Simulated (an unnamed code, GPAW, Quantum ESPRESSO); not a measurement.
# Trilayer ABC graphene: surface electronic structure, part 3 of 3

Wanted: the bands by layer, the work function or ionisation potential, and valence spectra of trilayer ABC graphene.

From the literature, measured:
- Work function, 3 ML region: 4.45 eV (threshold X-PEEM, erfc fit, Schottky corrected; furnace (CCS) grown on 6H-SiC(000-1), 3 ML region; local micron-scale region on SiC; graphene electron-doped by interface charge transfer; Schottky-corrected threshold). “Microscopic correlation between chemical and electronic states in epitaxial graphene on SiC(000-1)”, 2011, arxiv:1104.1359.

unnamed code, Quantum ESPRESSO 7.5 and GPAW 26.7.0; DFT, PBEsol, plane-wave PAW, default files, scalar-relativistic (the session's first sound run).

So far, work function, upper face (eV): step 3 (relaxing the atoms, PBEsol) 4.32; step 4 (layer-resolved bands, DOS and potential, PBEsol) 4.32; step 5 (with LDA) 4.54; step 7 (Quantum ESPRESSO: planar potential) 4.32.

## Step 10: The same cell in GPAW

This step: DFT, PBEsol, PAW datasets of GPAW, plane waves, scalar-relativistic (GPAW 26.7.0).

GPAW, with its own PAW datasets and plane waves, is a further check on the main run's cell.

Contents of run.py:

```python
import json
import numpy as np
from ase import Atoms
from ase.parallel import paropen
from gpaw import GPAW, PW, FermiDirac, Mixer, MixerDif, setup_paths

setup_paths.insert(0, '.')
atoms = Atoms(['C', 'C', 'C', 'C', 'C', 'C'],
              cell=[[2.456455, -0.0, 0.0], [1.228117, 2.127416, 0.0], [0.0, 0.0, 22.006312]],
              scaled_positions=[[0.860926, 0.860926, 0.659189], [0.194275, 0.194275, 0.659159], [0.185059, 0.185059, 0.500015], [0.518409, 0.518409, 0.499985], [0.509192, 0.509192, 0.340841], [0.842542, 0.842542, 0.340811]],
              pbc=(True, True, True))
params = dict(mode=PW(500),
              xc='PBEsol',
              kpts={'size': (18, 18, 1), 'gamma': True},
              occupations=FermiDirac(0.05),
              nbands=-8,
              maxiter=200,
              txt='gs.txt',
              mixer=Mixer(0.05, 8, 80))
atoms.calc = calc = GPAW(**params)
atoms.get_potential_energy()
ef = calc.get_fermi_level()
nk, ns = len(calc.get_ibz_k_points()), calc.get_number_of_spins()
out = dict(free=atoms.get_potential_energy(force_consistent=True), ef=ef, nel=calc.get_number_of_electrons(), cell=atoms.cell[:], frac=atoms.get_scaled_positions(wrap=False),
           eig=[[calc.get_eigenvalues(k, s) for k in range(nk)] for s in range(ns)], forces=atoms.get_forces(apply_constraint=False))
out['v'] = calc.get_electrostatic_potential().mean(axis=(0, 1))
out['site_potential'] = calc.get_atomic_electrostatic_potentials()
dos = calc.dos(shift_fermi_level=False)
e = ef + np.arange(-30, 12, 0.05)
out['e'], out['dos'] = e - ef, dos.raw_dos(e, width=0.15)
kpts = [[-0.333333, 0.333333, 0.0], [-0.366667, 0.316667, 0.0], [-0.4, 0.3, 0.0], [-0.433333, 0.283333, 0.0], ..., [-0.35, 0.3, 0.0]]  # list cut here
bands = calc.fixed_density(kpts=kpts, symmetry='off', txt='bands.txt', convergence={'bands': -2})
out['band_e'] = [[bands.get_eigenvalues(k, s) for k in range(len(kpts))] for s in range(ns)]
bands.write('bands.gpw', mode='all')
with paropen('out.json', 'w') as f:
    json.dump(out, f, default=lambda a: a.tolist())
```

Command:

```console
gpaw-setup -f PBEsol C > setup.log
OMP_NUM_THREADS=1 mpirun -n 4 gpaw python run.py > run.log
```

This step gave:

```
free energy               : -57.7967 eV
Fermi energy              : 0.4924 eV
work function, upper face : 4.316 eV
work function, lower face : 4.316 eV
DOS at the Fermi level    : 0.101 states/eV/cell
```

A(k,E), total over k along the path and E. Zero: Fermi level.

Ten even steps from '_' (0.0 eV⁻¹) to '@' (7.3 eV⁻¹), each cell a mean:
```
______::..__________..::::::..____________..________________
______--__________________________________--________________
____::..__________________________________..::______________
____::______________________________________------::..______
__::..________________________________________::----++==____
..--__________________________________________________::==__
==..____________________________________________________..++
**______________________________________________________..**
::::____________________________________________________--::
__::..________________________________________________--::__
____::____________________________________________::==::____
____::..____________________________________::======::______
____..::______________--%%==______________..--::..__________
______::::__________==@@++@@**..__________::..______________
________::..______==**______++++..______::::________________
________..::____::==::______..--++..__..::__________________
__________::..__==--__________--..++--::..__________________
__________..::++--..____________--..**++..__________________
____________==++++______________==--::--++--________________
____________==**::..__________..::++..____--++++--__________
__________--::--::::::::....::::::--____________::--________
__________----__..::::::..::::::....::____________::..______
```
Columns: k along the path (Å⁻¹) from 0 to 4.03; rows upwards: E (eV) from -7.7 to 3.7.

Peaks of A(k,E) at the labelled points: for each region the eleven nearest the zero at most, each over 6 % of that point's highest, and the highest may be left out; weight and spread sum the levels within three half widths or 0.3 eV, so near peaks share levels. Peaks of the spectral function:

| point | weight on | E (eV) | A (1/eV) | weight near the peak | rms spread of levels (eV) |
| --- | --- | --- | --- | --- | --- |
| K | total | -0.26 | 7.361 | 4 | 0.132 |
| K | total | 0 | 7.946 | 6 | 0.216 |
| K | total | 0.26 | 7.341 | 4 | 0.133 |
| K | top | -0.26 | 2.025 | 1.487 | 0.124 |
| K | top | 0 | 3.554 | 2.001 | 0.188 |
| K | top | 0.26 | 2.081 | 1.507 | 0.126 |
| K | middle | -0.26 | 3.311 | 1.027 | 0.032 |
| K | middle | 0.26 | 3.18 | 0.986 | 0.033 |
| Γ | total | -7.14 | 3.282 | 1 | 0 |
| Γ | total | -3 | 19 | 6 | 0.004 |
| Γ | total | 3.46 | 3.481 | 1 | 0 |
| Γ | top | -7.14 | 0.866 | 0.257 | 0 |
| Γ | top | -3 | 6.346 | 2 | 0.003 |
| Γ | top | 3.46 | 1.271 | 0.361 | 0 |
| Γ | middle | -7.14 | 1.55 | 0.485 | 0 |
| Γ | middle | -3 | 6.312 | 2 | 0.005 |
| Γ | middle | 3.46 | 0.408 | 0.126 | 0 |
| M | total | -6.42 | 9.436 | 3 | 0.011 |
| M | total | -2.6 | 4.033 | 2 | 0.099 |
| M | total | -2.4 | 4.353 | 3 | 0.172 |
| M | total | -2.2 | 3.912 | 2 | 0.111 |
| M | total | 1.44 | 3.734 | 2 | 0.134 |
| M | total | 1.7 | 4.245 | 3 | 0.189 |
| M | total | 1.88 | 4.033 | 2 | 0.097 |
| M | top | -6.42 | 3.151 | 1 | 0.009 |
| M | top | -2.4 | 1.862 | 1 | 0.15 |
| M | top | -2.2 | 1.191 | 0.765 | 0.106 |
| M | top | 1.44 | 1.102 | 0.764 | 0.128 |
| M | top | 1.7 | 1.829 | 1.001 | 0.166 |
| M | middle | -6.42 | 3.134 | 1 | 0.013 |
| M | middle | -2.6 | 1.773 | 0.544 | 0.032 |
| M | middle | -2.18 | 1.545 | 0.47 | 0.038 |
| M | middle | 1.44 | 1.53 | 0.472 | 0.051 |
| M | middle | 1.9 | 1.75 | 0.544 | 0.034 |

From the Fermi level. Planar mean, electrostatic potential against z:

| z (Å) | planar mean, electrostatic potential (eV) |
| --- | --- |
| 0 | 4.32 |
| 1 | 4.32 |
| 2 | 4.32 |
| 3 | 4.32 |
| 4 | 4.32 |
| 5 | 4.31 |
| 6 | 3.90 |
| 7 | -8.83 |
| 8 | -8.83 |
| 9 | 3.90 |
| 10 | 1.97 |
| 11 | -35.9 |
| 12 | 1.91 |
| 13 | 3.91 |
| 14 | -8.58 |
| 15 | -9.11 |
| 16 | 3.89 |
| 17 | 4.30 |
| 18 | 4.32 |
| 19 | 4.32 |
| 20 | 4.32 |
| 21 | 4.32 |

The DOS has structure finer than the step of the table below, so its rows give means over 1 eV, whole bins alone (the curve runs from -20.9 to 7.2 eV). Peaks (eV: height): -8.2: 2.86, -7.2: 2.78, -6.6: 3.67, -6.1: 3.17, -5.3: 2.50, -4.7: 3.08, -4.1: 2.74.

Table of DOS by E, zero at the Fermi level; means over each step:

| E (eV) | DOS (states/eV/cell) |
| --- | --- |
| -20 | 0.0854 |
| -19 | 0.911 |
| -18 | 0.928 |
| -17 | 0.958 |
| -16 | 0.918 |
| -15 | 0.997 |
| -14 | 0.913 |
| -13 | 0.981 |
| -12 | 1.11 |
| -11 | 0.876 |
| -10 | 1.12 |
| -9 | 1.11 |
| -8 | 1.53 |
| -7 | 2.54 |
| -6 | 2.49 |
| -5 | 2.06 |
| -4 | 1.59 |
| -3 | 1.43 |
| -2 | 1.04 |
| -1 | 0.372 |
| 0 | 0.0795 |
| 1 | 0.488 |
| 2 | 1.24 |
| 3 | 0.794 |
| 4 | 1.07 |
| 5 | 1.30 |
| 6 | 1.60 |

Levels are drawn here with a half width of 0.1 eV, so heights of A(k,E) don't compare between steps with other widths.

## Step 11: GPAW with atomic orbitals

This step: DFT, PBEsol, PAW datasets of GPAW, numerical atomic orbitals (LCAO), scalar-relativistic (GPAW 26.7.0).

An atomic-orbital basis pays off in large cells; this run shows what it costs in accuracy.

Changes to run.py since step 10:

```diff
@@ -11,3 +11,3 @@
               pbc=(True, True, True))
-params = dict(mode=PW(500),
+params = dict(mode='lcao',
               xc='PBEsol',
@@ -18,2 +18,4 @@
               txt='gs.txt',
+              basis='dzp',
+              h=0.2,
               mixer=Mixer(0.05, 8, 80))
@@ -31,3 +33,3 @@
 kpts = [[-0.333333, 0.333333, 0.0], [-0.366667, 0.316667, 0.0], [-0.4, 0.3, 0.0], [-0.433333, 0.283333, 0.0], ..., [-0.35, 0.3, 0.0]]  # list cut here
-bands = calc.fixed_density(kpts=kpts, symmetry='off', txt='bands.txt', convergence={'bands': -2})
+bands = calc.fixed_density(kpts=kpts, symmetry='off', txt='bands.txt')
 out['band_e'] = [[bands.get_eigenvalues(k, s) for k in range(len(kpts))] for s in range(ns)]
```

This step gave:

```
free energy               : -56.3128 eV
Fermi energy              : 0.5340 eV
work function, upper face : 4.2 eV
work function, lower face : 4.2 eV
DOS at the Fermi level    : 0.103 states/eV/cell
```

A(k,E), total over k along the path and E. Zero: Fermi level.

Values in eV⁻¹, 12 rows by 16 columns, each cell a mean:
```
0.0 0.8 0.7 0.0 0.0 0.0 0.0 0.0 0.0 0.0 0.0 1.3 0.1 0.0 0.0 0.0
0.1 1.4 0.0 0.0 0.0 0.0 0.0 0.0 0.0 0.0 0.0 1.1 1.5 0.8 0.1 0.0
0.9 0.8 0.0 0.0 0.0 0.0 0.0 0.0 0.0 0.0 0.0 0.1 1.5 2.2 2.7 0.5
2.4 0.0 0.0 0.0 0.0 0.0 0.0 0.0 0.0 0.0 0.0 0.0 0.1 0.1 0.2 2.8
2.2 0.1 0.0 0.0 0.0 0.0 0.0 0.0 0.0 0.0 0.0 0.0 0.0 0.1 0.3 2.5
0.6 1.1 0.0 0.0 0.0 0.0 0.1 0.0 0.0 0.0 0.0 0.0 0.2 0.7 2.4 0.4
0.0 1.4 0.3 0.0 0.0 0.1 0.6 0.3 0.1 0.0 0.0 0.8 2.7 2.2 0.3 0.0
0.0 0.4 1.2 0.0 0.1 3.3 5.3 5.0 1.0 0.1 0.3 1.7 0.2 0.1 0.0 0.0
0.0 0.0 1.2 0.6 1.7 2.4 0.1 0.7 3.3 1.2 1.4 0.6 0.0 0.0 0.0 0.0
0.0 0.0 0.3 2.0 2.9 0.3 0.0 0.1 1.3 2.8 3.0 0.2 0.1 0.0 0.0 0.0
0.0 0.0 0.1 2.9 3.1 0.6 0.1 0.2 1.7 2.6 1.3 2.8 2.8 0.6 0.0 0.0
0.0 0.0 1.0 2.0 1.3 1.7 1.7 1.7 1.6 1.7 0.1 0.1 0.2 2.0 0.1 0.0
```
Columns: k along the path (Å⁻¹) from 0 to 4.03; rows upwards: E (eV) from -7.7 to 3.7.

Peaks of A(k,E) at the labelled points: for each region the eleven nearest the zero at most, each over 6 % of that point's highest, and the highest may be left out; weight and spread sum the levels within three half widths or 0.3 eV, so near peaks share levels. Peaks of the spectral function:

| point | weight on | E (eV) | A (1/eV) | weight near the peak | rms spread of levels (eV) |
| --- | --- | --- | --- | --- | --- |
| K | total | -0.24 | 8.693 | 4 | 0.126 |
| K | total | 0 | 9.336 | 6 | 0.211 |
| K | total | 0.26 | 8.724 | 4 | 0.132 |
| K | top | -0.24 | 2.385 | 1.496 | 0.119 |
| K | top | 0 | 4.287 | 1.996 | 0.183 |
| K | top | 0.26 | 2.349 | 1.492 | 0.124 |
| K | middle | -0.26 | 3.976 | 1.008 | 0.032 |
| K | middle | 0.26 | 4.024 | 1.016 | 0.034 |
| Γ | total | -7.1 | 4.054 | 1 | 0 |
| Γ | total | -3.12 | 23.58 | 6 | 0.005 |
| Γ | top | -7.1 | 1.044 | 0.253 | 0 |
| Γ | top | -3.12 | 7.925 | 2 | 0.002 |
| Γ | middle | -7.1 | 1.965 | 0.493 | 0 |
| Γ | middle | -3.1 | 7.903 | 2 | 0.002 |
| M | total | -6.48 | 11.51 | 3 | 0.012 |
| M | total | -2.6 | 4.753 | 2 | 0.094 |
| M | total | -2.42 | 5.04 | 3 | 0.169 |
| M | total | -2.2 | 4.577 | 2 | 0.112 |
| M | total | 1.52 | 4.503 | 2 | 0.121 |
| M | total | 1.76 | 4.987 | 3 | 0.174 |
| M | total | 1.94 | 4.769 | 2 | 0.092 |
| M | top | -6.48 | 3.911 | 1 | 0.009 |
| M | top | -2.6 | 1.312 | 0.735 | 0.089 |
| M | top | -2.42 | 2.223 | 0.998 | 0.147 |
| M | top | -2.2 | 1.311 | 0.755 | 0.106 |
| M | top | 1.52 | 1.308 | 0.764 | 0.116 |
| M | top | 1.76 | 2.202 | 0.997 | 0.153 |
| M | top | 1.94 | 1.294 | 0.724 | 0.086 |
| M | middle | -6.46 | 3.874 | 1 | 0.013 |
| M | middle | -2.6 | 2.131 | 0.531 | 0.031 |
| M | middle | -2.2 | 1.951 | 0.489 | 0.039 |
| M | middle | 1.52 | 1.887 | 0.473 | 0.047 |
| M | middle | 1.94 | 2.181 | 0.552 | 0.033 |

From the Fermi level. Table of planar mean, electrostatic potential by z:

| z (Å) | planar mean, electrostatic potential (eV) |
| --- | --- |
| 0 | 4.2 |
| 1 | 4.20 |
| 2 | 4.20 |
| 3 | 4.20 |
| 4 | 4.20 |
| 5 | 4.20 |
| 6 | 3.89 |
| 7 | -8.75 |
| 8 | -8.80 |
| 9 | 3.98 |
| 10 | 2.10 |
| 11 | -36.2 |
| 12 | 2.06 |
| 13 | 3.98 |
| 14 | -8.53 |
| 15 | -9.04 |
| 16 | 3.88 |
| 17 | 4.20 |
| 18 | 4.20 |
| 19 | 4.20 |
| 20 | 4.20 |
| 21 | 4.20 |

The DOS has structure finer than the step of the table below, so its rows give means over 0.5 eV, whole bins alone (the curve runs from -21 to 7.9 eV). Peaks (eV: height): -8.20: 2.89, -7.30: 2.56, -6.60: 3.27, -6.20: 3.11, -5.40: 2.62, -4.80: 2.94, -4.10: 2.68.

DOS against E, zero at the Fermi level; means over each step:

| E (eV) | DOS (states/eV/cell) |
| --- | --- |
| -20.5 | 0 |
| -20.0 | 0.0359 |
| -19.5 | 0.703 |
| -19.0 | 0.927 |
| -18.5 | 0.922 |
| -18.0 | 0.890 |
| -17.5 | 0.981 |
| -17.0 | 1.05 |
| -16.5 | 0.772 |
| -16.0 | 1.12 |
| -15.5 | 0.940 |
| -15.0 | 1.05 |
| -14.5 | 1.28 |
| -14.0 | 0.626 |
| -13.5 | 0.798 |
| -13.0 | 0.849 |
| -12.5 | 1.27 |
| -12.0 | 1.11 |
| -11.5 | 0.897 |
| -11.0 | 0.898 |
| -10.5 | 1.08 |
| -10.0 | 0.962 |
| -9.5 | 1.10 |
| -9.0 | 1.49 |
| -8.5 | 0.908 |
| -8.0 | 1.67 |
| -7.5 | 1.88 |
| -7.0 | 2.35 |
| -6.5 | 2.97 |
| -6.0 | 2.55 |
| -5.5 | 2.15 |
| -5.0 | 1.89 |
| -4.5 | 1.50 |
| -4.0 | 1.91 |
| -3.5 | 1.57 |
| -3.0 | 1.39 |
| -2.5 | 1.28 |
| -2.0 | 1.07 |
| -1.5 | 0.578 |
| -1.0 | 0.371 |
| -0.5 | 0.146 |
| 0.0 | 0.0942 |
| 0.5 | 0.113 |
| 1.0 | 0.491 |
| 1.5 | 1.04 |
| 2.0 | 1.30 |
| 2.5 | 0.959 |
| 3.0 | 0.813 |
| 3.5 | 0.591 |
| 4.0 | 0.794 |
| 4.5 | 0.414 |
| 5.0 | 0.675 |
| 5.5 | 0.450 |
| 6.0 | 0.391 |
| 6.5 | 0.640 |
| 7.0 | 0.225 |
| 7.5 | 1.03 |

Levels are drawn here with a half width of 0.08 eV, so heights of A(k,E) don't compare between steps with other widths.

## Step 12: One cell, several programs

Same cell, functional and SCF mesh; potentials, basis and cutoffs are each program's own. Levels count from each run's own zero. The LCAO run uses a double-zeta polarised basis, which isn't converged: its levels can miss those of plane waves by tenths of an eV or more, filled ones included.

| quantity | unnamed code | QE | GPAW | GPAW LCAO |
| --- | --- | --- | --- | --- |
| work function, upper face (eV) | 4.32 | 4.32 | 4.32 | 4.20 |
| level at K (eV) | -0.26 | -0.26 | -0.26 | -0.26 |
| level at K (eV) | -0.01 | -0.01 | -0.01 | -0.01 |
| level at K (eV) | 0.01 | 0.01 | 0.01 | 0.00 |
| level at K (eV) | 0.26 | 0.26 | 0.26 | 0.25 |
| level at Γ (eV) | -2.99 | -2.98 | -2.99 | -3.10 |
| level at Γ (eV) | -2.99 | -2.98 | -2.99 | -3.10 |
| level at Γ (eV) | -2.99 | -2.98 | -2.99 | -3.10 |
| level at Γ (eV) | -2.98 | -2.98 | -2.99 | -3.10 |
| level at M (eV) | -2.19 | -2.18 | -2.19 | -2.19 |
| level at M (eV) | 1.44 | 1.44 | 1.44 | 1.52 |
| level at M (eV) | 1.71 | 1.71 | 1.70 | 1.76 |
| level at M (eV) | 1.90 | 1.90 | 1.90 | 1.95 |

## Step 13: Outcome

| Item | Value |
| --- | --- |
| work function | 4.32 eV |

The Fermi level of trilayer ABC graphene lies 4.32 eV below the vacuum. At 21.2 eV the valence spectrum has its highest listed peaks within 10.8 eV at 2.4 eV (C 2p), 4.0 eV (C 2p), 4.8 eV (C 2p) and 6.4 eV (C 2p). At 1486.7 eV the valence spectrum has its highest listed peaks within 21.1 eV at 8.2 eV (C 2s), 12.3 eV (C 2s), 15.1 eV (C 2s) and 17.8 eV (C 2s). The shell named is the one with most of the intensity, cross sections included, not always the one with most states there. With LDA, the work function moves from 4.32 to 4.54 eV. The plane-wave programs agree on the work function, upper face to 0.01 eV. Over the 12 levels in this table, those of QE differ from the unnamed code's by 0.002 eV on average and 0.006 eV at most, matching each to the nearest level within 0.3 eV. Over the 12 levels in this table, those of GPAW differ from the unnamed code's by 0.002 eV on average and 0.004 eV at most, matching each to the nearest level within 0.3 eV. Over the 12 levels in this table, those of GPAW LCAO differ from the unnamed code's by 0.056 eV on average and 0.121 eV at most, matching each to the nearest level within 0.3 eV. No difference from the measured values is worked out, since they weren't matched one to one with these outputs. The in-plane lattice is the parent's, not this functional's own. Small or evenly spaced maxima in the DOS and spectra can be ripples of the k-mesh.

[Logs are printed without paths, hosts, clocks, repeated set-up lines and the standing remarks that a program may print on its own settings, such as how far it seeks lower states.]

[Hosts, paths, dates, database ids (printed as entryN), source tags and the programs' standing remarks are cut or masked in the printed files.]

[Maps of the electrostatic potential energy from the unnamed code leave out the sawtooth potential of an applied field or a dipole correction, so their vacuum need not be flat; work functions include it.]
